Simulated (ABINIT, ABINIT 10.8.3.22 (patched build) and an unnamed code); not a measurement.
# KF (Carobbiite): one GW calculation in two programs

At matched settings, how closely do two programs agree for KF (Carobbiite)?

Method: LDA and many-body steps on it, plane waves, in ABINIT 10.8.3.22 (patched build) and the unnamed code.

**1. Set-up**

Symmetry: Fm-3m, No. 225, cubic system. Conventional cell: a = 5.344 Å, b = 5.344 Å, c = 5.344 Å, α = 90.00°, β = 90.00°, γ = 90.00°. Nearest to K lie 6 F at 2.67 Å. Nearest to F lie 6 K at 2.67 Å. Farther neighbours and most contacts between anions are not listed.

The cell and positions come from the Crystallography Open Database and are kept as given unless a step says otherwise.

**2. Empty states on the mesh, 4×4×4 mesh, 102 bands**

This step: ABINIT 10.8.3.22 (patched build); DFT, LDA, plane waves, norm-conserving pseudopotentials.

The sums over transitions need many empty states on a uniform mesh; this step solves for them.

run.abi

```
acell 3*1.0 Angstrom
rprim 
  -0.000000000000 2.671850000000 2.671850000000
  2.671850000000 -0.000000000000 2.671850000000
  2.671850000000 2.671850000000 0.000000000000
ntypat 2
znucl 19 9
natom 2
typat 1 2
xred 
  0.000000000000 0.000000000000 0.000000000000
  0.500000000000 0.500000000000 0.500000000000
pp_dirpath "pseudos"
pseudos "K.upf, F.upf"
ecut 36
ngkpt 4 4 4
nshiftk 1
shiftk 0 0 0
kptopt 1
chksymbreak 0
iscf -2
irdden 1
istwfk *1
nband 102
nbdbuf 8
tolwfr 1e-09
nstep 60
prtvol 0
indata_prefix "in"
outdata_prefix "out"
tmpdata_prefix "tmp"
```

On the command line:

```bash
$ abinit run.abi > log
```

Numbers of over 12 decimals in the logs are rounded to 6 here.

Output:

```text
.Version 10.8.3.22 of ABINIT. v10.8.2 released Aug 2026.

 Symmetries : space group Fm -3 m (#225); Bravais cF (face-center cubic)
[... echo of the input left out ...]
== DATASET  1 ==================================================================
-   mpi_nproc: 1, omp_nthreads: -1 (-1 if OMP is not activated)

--- !DatasetInfo
iteration_state: {dtset: 1, }
dimensions: {natom: 2, nkpt: 8, mband: 102, nsppol: 1, nspinor: 1, nspden: 1, mpw: 2685, }
cutoff_energies: {ecut:  36.0, pawecutdg:  -1.0, }
[...]
3.36694    3.40322    3.40322    3.40322    3.46240    3.46240    3.51763    3.51763
   3.51763    3.53051    3.53051    3.53051    3.60214    3.60214    3.60215    3.60655
   3.60655    3.60672    3.61427    3.61427    3.61451    3.61670
 prteigrs : prtvol=0 or 1, do not print more k-points.

== END DATASET(S) ==============================================================
================================================================================

 -outvars: echo values of variables after computation  --------
            nband         102
             nkpt           8
          spgroup         225
 [... the other variables as echoed above ...]

 Calculation completed.
```

Wall time 53 s (1 MPI rank of Arm Neoverse V1, shared host); peak memory 0.09 GiB.

Numbers from this step:

```yaml
gap: 5.822 eV
k_of_the_valence_top: 0, 0, 0
k_of_the_conduction_bottom: 0, 0, 0
least_direct_gap: 5.822 eV
k_points_computed: 8
lowest_point_of_the_top_converged_band_above_the_valence_top: 93.5193 eV
```

On this mesh the gap is 5.822 eV.

The density comes from a self-consistent run that is not shown.

**3. Screening, 4×4×4 mesh, 43 bands, screening to 114.3 eV**

The RPA dielectric matrix is built and inverted for each q.

This step: RPA screening on LDA, plane waves, norm-conserving pseudopotentials.

Edit run.abi of step 2 so:

```diff
@@ -20,10 +20,11 @@
 chksymbreak 0
-iscf -2
-irdden 1
 istwfk *1
-nband 102
-nbdbuf 8
-tolwfr 1e-09
-nstep 60
-prtvol 0
+occopt 1
+irdwfk 1
+optdriver 3
+nband 43
+ecuteps 4.2
+inclvkb 2
+awtr 1
+symchi 1
 indata_prefix "in"
```

On the command line:

```bash
$ abinit run.abi > log
```

Output:

```text
.Version 10.8.3.22 of ABINIT. v10.8.2 released Aug 2026.

 Symmetries : space group Fm -3 m (#225); Bravais cF (face-center cubic)
[... echo of the input left out ...]
== DATASET  1 ==================================================================
-   mpi_nproc: 1, omp_nthreads: -1 (-1 if OMP is not activated)

--- !DatasetInfo
iteration_state: {dtset: 1, }
dimensions: {natom: 2, nkpt: 8, mband: 43, nsppol: 1, nspinor: 1, nspden: 1, mpw: 2685, }
cutoff_energies: {ecut:  36.0, pawecutdg:  -1.0, }
electrons: {nelect:   1.60000000E+01, charge:   0.00000000E+00, occopt:   1.00000000E+00, tsmear:   1.00000000E-02, }

 SCREENING: Calculation of the susceptibility and dielectric matrices

 Based on a program developped by R.W. Godby, V. Olevano, G. Onida, and L. Reining.
 Incorporated in ABINIT by V. Olevano, G.-M. Rignanese, and M. Torrent.
.Using double precision arithmetic ; gwpc =  8

[... cell and pseudopotentials left out ...]
--------------------------------------------------------------------------------

 ==== K-mesh for the wavefunctions ====
 Number of points in the irreducible wedge :     8
[... list of points left out ...]
 Together with 48 symmetry operations and time-reversal symmetry
 yields    64 points in the full Brillouin Zone.

 ==== Q-mesh for the screening function ====
 Number of points in the irreducible wedge :     8
[... list of points left out ...]
 Together with 48 symmetry operations and time-reversal symmetry
 yields    64 points in the full Brillouin Zone.

 setmesh: FFT mesh size selected  =    25x   25x   25
          total number of points  =        15625

 vcoul_init : cutoff-mode = AUXILIARY_FUNCTION
 q-points for optical limit:   1
     1)      0.000010    0.000020    0.000030

- screening: taking advantage of time-reversal symmetry
- Maximum band index for partially occupied states nbvw = 8
- Remaining bands to be divided among processors   nbcw = 35
- Number of bands treated by each node ~35

 Number of electrons calculated from density =   16.0000; Expected =   16.0000
 average of density, n =  0.062152
 r_s =    1.5661
 omega_plasma =   24.0483 [eV]

 calculating chi0 at frequencies [eV] :
  1    0.000000E+00    0.000000E+00
  2    0.000000E+00    2.404829E+01

--------------------------------------------------------------------------------
  q-point number  1        q = ( 0.000000, 0.000000, 0.000000) [r.l.u.]
--------------------------------------------------------------------------------
[... chi0 elements left out ...]
 For q-point:  0.000010 0.000020 0.000030
  dielectric constant =   1.9501
  dielectric constant without local fields =   2.1521

  Average fulfillment of the sum rule on Im[epsilon] for q-point    1 :     42.91  [%]
[... wings left out ...]
  q-point number  2        q = ( 0.250000, 0.000000, 0.000000) [r.l.u.]
--------------------------------------------------------------------------------
[... chi0 elements left out ...]
  Average fulfillment of the sum rule on Im[epsilon] for q-point    2 :     58.73  [%]

 [... 6 further q-points ...]
```

Elapsed: 14 s, on 1 MPI rank; peak memory 0.16 GiB.

Numbers from this step:

```yaml
eps_infinity_with_local_fields_on_this_mesh_along_the_program_s_q_direction: 1.950
the_same_without_local_fields: 2.152
plasma_frequency: 24.05 eV
plane_waves_in_the_screening_matrix: 113
```

Local fields lower ε∞ by 9 %. On a Γ-centred mesh this coarse the value itself is usually too large, while a short band sum pulls it down.

**4. ABINIT, norm-conserving, Godby-Needs plasmon pole**

The self-energy is evaluated for the states that the input lists, and the levels follow from it, in one-shot runs by the linearised quasiparticle equation.

This step: G0W0 on LDA, plane waves, norm-conserving pseudopotentials.

Edit run.abi of step 3 so:

```diff
@@ -23,8 +23,15 @@
 irdwfk 1
-optdriver 3
+optdriver 4
 nband 43
+gwcalctyp 0
+ecutsigx 36
+symsigma 1
+nkptgw 1
+kptgw 
+  0.0000000000 0.0000000000 0.0000000000
+bdgw 
+  6 12
 ecuteps 4.2
-inclvkb 2
-awtr 1
-symchi 1
+irdscr 1
+ppmodel 1
 indata_prefix "in"
```

On the command line:

```bash
$ abinit run.abi > log
```

Output:

```text
.Version 10.8.3.22 of ABINIT. v10.8.2 released Aug 2026.

 Symmetries : space group Fm -3 m (#225); Bravais cF (face-center cubic)
[... echo of the input left out ...]
== DATASET  1 ==================================================================
-   mpi_nproc: 1, omp_nthreads: -1 (-1 if OMP is not activated)

--- !DatasetInfo
iteration_state: {dtset: 1, }
dimensions: {natom: 2, nkpt: 8, mband: 43, nsppol: 1, nspinor: 1, nspden: 1, mpw: 2685, }
cutoff_energies: {ecut:  36.0, pawecutdg:  -1.0, }
electrons: {nelect:   1.60000000E+01, charge:   0.00000000E+00, occopt:   1.00000000E+00, tsmear:   1.00000000E-02, }

 SIGMA: Calculation of the GW corrections

 Based on a program developped by R.W. Godby, V. Olevano, G. Onida, and L. Reining.
 Incorporated in ABINIT by V. Olevano, G.-M. Rignanese, and M. Torrent.
.Using double precision arithmetic ; gwpc =  8

[... cell and pseudopotentials left out ...]
--------------------------------------------------------------------------------

 ==== K-mesh for the wavefunctions ====
 Number of points in the irreducible wedge :     8
[... list of points left out ...]
 Together with 48 symmetry operations and time-reversal symmetry
 yields    64 points in the full Brillouin Zone.

 ==== Q-mesh for screening function ====
 Number of points in the irreducible wedge :     8
[... list of points left out ...]
 Together with 48 symmetry operations and time-reversal symmetry
 yields    64 points in the full Brillouin Zone.

 vcoul_init : cutoff-mode = AUXILIARY_FUNCTION
 q-points for optical limit:   1
     1)      0.000010    0.000020    0.000030
 setmesh: FFT mesh size selected  =    40x   40x   40
          total number of points  =        64000

 Number of electrons calculated from density =   16.0000; Expected =   16.0000
 average of density, n =  0.062152
 r_s =    1.5661
 omega_plasma =   24.0483 [eV]

 === KS Band Gaps ===
  >>>> For spin  1
   Minimum direct gap =   5.8215 [eV], located at k-point      :   0.0000  0.0000  0.0000
   Fundamental gap    =   5.8215 [eV], Top of valence bands at :   0.0000  0.0000  0.0000
                                       Bottom of conduction at :   0.0000  0.0000  0.0000
 SIGMA fundamental parameters:
 PLASMON POLE MODEL  1
 number of plane-waves for SigmaX                 2685
 number of plane-waves for SigmaC and W            113
 number of plane-waves for wavefunctions          2685
 number of bands                                    43
 number of independent spin polarizations            1
 number of spinorial components                      1
 number of k-points in IBZ                           8
 number of q-points in IBZ                           8
 number of symmetry operations                      48
 number of k-points in BZ                           64
 number of q-points in BZ                           64
 number of frequencies for dSigma/dE                 9
 frequency step for dSigma/dE [eV]                0.25
 number of omega for Sigma on real axis              0
 max omega for Sigma on real axis  [eV]           0.00
 zcut for avoiding poles [eV]                     0.10

 EPSILON^-1 parameters (SCR file):
 dimension of the eps^-1 matrix on file            113
 dimension of the eps^-1 matrix used               113
 number of plane-waves for wavefunctions          2685
 number of bands                                    43
 number of q-points in IBZ                           8
 number of frequencies                               2
 number of real frequencies                          1
 number of imag frequencies                          1

 matrix elements of self-energy operator (all in [eV])

 Perturbative Calculation

--- !SelfEnergy_ee
iteration_state: {dtset: 1, }
kpoint     : [   0.000,    0.000,    0.000, ]
spin       : 1
KS_gap     :    5.821
QP_gap     :    9.829
Delta_QP_KS:    4.007
data: !SigmaeeData |
     Band     E0 <VxcDFT>   SigX SigC(E0)      Z dSigC/dE  Sig(E)    E-E0       E
        6  -0.305 -21.597 -29.368   5.038   0.808  -0.237 -23.806  -2.209  -2.515
        7  -0.305 -21.597 -29.368   5.038   0.808  -0.237 -23.806  -2.209  -2.515
        8  -0.305 -21.597 -29.368   5.038   0.808  -0.237 -23.806  -2.209  -2.515
        9   5.516  -8.806  -4.130  -2.670   0.896  -0.116  -7.008   1.798   7.314
       10  10.239 -11.047  -4.836  -2.726   0.890  -0.123  -7.945   3.102  13.340
       11  10.239 -11.047  -4.836  -2.726   0.890  -0.123  -7.945   3.102  13.340
       12  10.239 -11.047  -4.836  -2.726   0.890  -0.123  -7.945   3.102  13.340

== END DATASET(S) ==============================================================
================================================================================

 -outvars: echo values of variables after computation  --------
           etotal      0.0000000000E+00
            nband          43
             nkpt           8
          spgroup         225
 [... the other variables as echoed above ...]

 Calculation completed.
```

Elapsed: 4.2 s, on 1 MPI rank; peak memory 0.18 GiB.

Numbers from this step:

| Property | Result |
| --- | --- |
| G0W0 gap on the points computed | 9.829 eV |
| starting gap on the mesh | 5.822 eV |
| k of the valence top | 0, 0, 0 |
| k of the conduction bottom | 0, 0, 0 |
| Z at the valence top | 0.808 |
| Z at the conduction bottom | 0.896 |
| least direct G0W0 gap on the computed points | 9.829 eV |

The gap on the mesh goes from 5.82 eV to 9.83 eV, a correction of +4.01 eV.

**5. Screening, 4×4×4 mesh, 43 bands, screening to 114.3 eV**

This step: RPA screening on LDA, plane waves, norm-conserving pseudopotentials.

Edit run.abi of step 4 so:

```diff
@@ -23,15 +23,14 @@
 irdwfk 1
-optdriver 4
+optdriver 3
 nband 43
-gwcalctyp 0
-ecutsigx 36
-symsigma 1
-nkptgw 1
-kptgw 
-  0.0000000000 0.0000000000 0.0000000000
-bdgw 
-  6 12
 ecuteps 4.2
-irdscr 1
-ppmodel 1
+inclvkb 2
+awtr 1
+symchi 1
+gwcalctyp 2
+nfreqre 16
+freqremax 40 eV
+nfreqim 8
+spmeth 1
+nomegasf 120
 indata_prefix "in"
```

On the command line:

```bash
$ abinit run.abi > log
```

Output:

```text
.Version 10.8.3.22 of ABINIT. v10.8.2 released Aug 2026.

 Symmetries : space group Fm -3 m (#225); Bravais cF (face-center cubic)
[... echo of the input left out ...]
== DATASET  1 ==================================================================
-   mpi_nproc: 1, omp_nthreads: -1 (-1 if OMP is not activated)

--- !DatasetInfo
iteration_state: {dtset: 1, }
dimensions: {natom: 2, nkpt: 8, mband: 43, nsppol: 1, nspinor: 1, nspden: 1, mpw: 2685, }
cutoff_energies: {ecut:  36.0, pawecutdg:  -1.0, }
electrons: {nelect:   1.60000000E+01, charge:   0.00000000E+00, occopt:   1.00000000E+00, tsmear:   1.00000000E-02, }

 SCREENING: Calculation of the susceptibility and dielectric matrices

 Based on a program developped by R.W. Godby, V. Olevano, G. Onida, and L. Reining.
 Incorporated in ABINIT by V. Olevano, G.-M. Rignanese, and M. Torrent.
.Using double precision arithmetic ; gwpc =  8

[... cell and pseudopotentials left out ...]
--------------------------------------------------------------------------------

 ==== K-mesh for the wavefunctions ====
 Number of points in the irreducible wedge :     8
[... list of points left out ...]
 Together with 48 symmetry operations and time-reversal symmetry
 yields    64 points in the full Brillouin Zone.

 ==== Q-mesh for the screening function ====
 Number of points in the irreducible wedge :     8
[... list of points left out ...]
 Together with 48 symmetry operations and time-reversal symmetry
 yields    64 points in the full Brillouin Zone.

 setmesh: FFT mesh size selected  =    25x   25x   25
          total number of points  =        15625

 vcoul_init : cutoff-mode = AUXILIARY_FUNCTION
 q-points for optical limit:   1
     1)      0.000010    0.000020    0.000030

- screening: taking advantage of time-reversal symmetry
- Maximum band index for partially occupied states nbvw = 8
- Remaining bands to be divided among processors   nbcw = 35
- Number of bands treated by each node ~35

 Number of electrons calculated from density =   16.0000; Expected =   16.0000
 average of density, n =  0.062152
 r_s =    1.5661
 omega_plasma =   24.0483 [eV]

 calculating chi0 at frequencies [eV] :
  1    0.000000E+00    0.000000E+00
  2    2.666667E+00    0.000000E+00
  3    5.333333E+00    0.000000E+00
[...]
23    0.000000E+00    6.124681E+01
 24    0.000000E+00    8.623617E+01

--------------------------------------------------------------------------------
  q-point number  1        q = ( 0.000000, 0.000000, 0.000000) [r.l.u.]
--------------------------------------------------------------------------------
[... chi0 elements left out ...]
  [... further frequencies ...]

 No. of calculated frequencies >  15, stop printing
 For q-point:  0.000010 0.000020 0.000030
  dielectric constant =   1.9508
  dielectric constant without local fields =   2.1530

  Average fulfillment of the sum rule on Im[epsilon] for q-point    1 :     42.91  [%]
[... wings left out ...]
  q-point number  2        q = ( 0.250000, 0.000000, 0.000000) [r.l.u.]
--------------------------------------------------------------------------------
[... chi0 elements left out ...]
  [... further frequencies ...]

 No. of calculated frequencies >  15, stop printing
  Average fulfillment of the sum rule on Im[epsilon] for q-point    2 :     58.73  [%]

 [... 6 further q-points ...]
```

Wall time 19 s (1 MPI rank); peak memory 0.19 GiB.

Numbers from this step:

| Property | Result |
| --- | --- |
| ε∞ with local fields, on this mesh, along the program's q direction | 1.951 |
| the same without local fields | 2.153 |
| plasma frequency | 24.05 eV |
| plane waves in the screening matrix | 113 |

[end of part 1 of 2]

[Paths, hosts, dates, memory and timing lines, banners, echoed tables and standing remarks are left out of the program output.]

[Logs are printed without paths, hosts, clocks, repeated set-up lines and the standing remarks that a program may print on its own settings, such as how far it seeks lower states.]

[Runs of the session that timed out or met a known fault of the program may be left out.]

[Hosts, paths, dates, database ids (printed as entryN), source tags and the programs' standing remarks are cut or masked in the printed files.]

[G0W0 gaps are taken among the corrected bands and points alone; a level outside them can change the order at an edge.]

[Where the unnamed code stands beside ABINIT at settings called matched, ABINIT's density can come from a denser mesh and the files from another edition; pairs whose starting gaps differed by over 0.03 eV were left out, so agreement reads better than it is.]
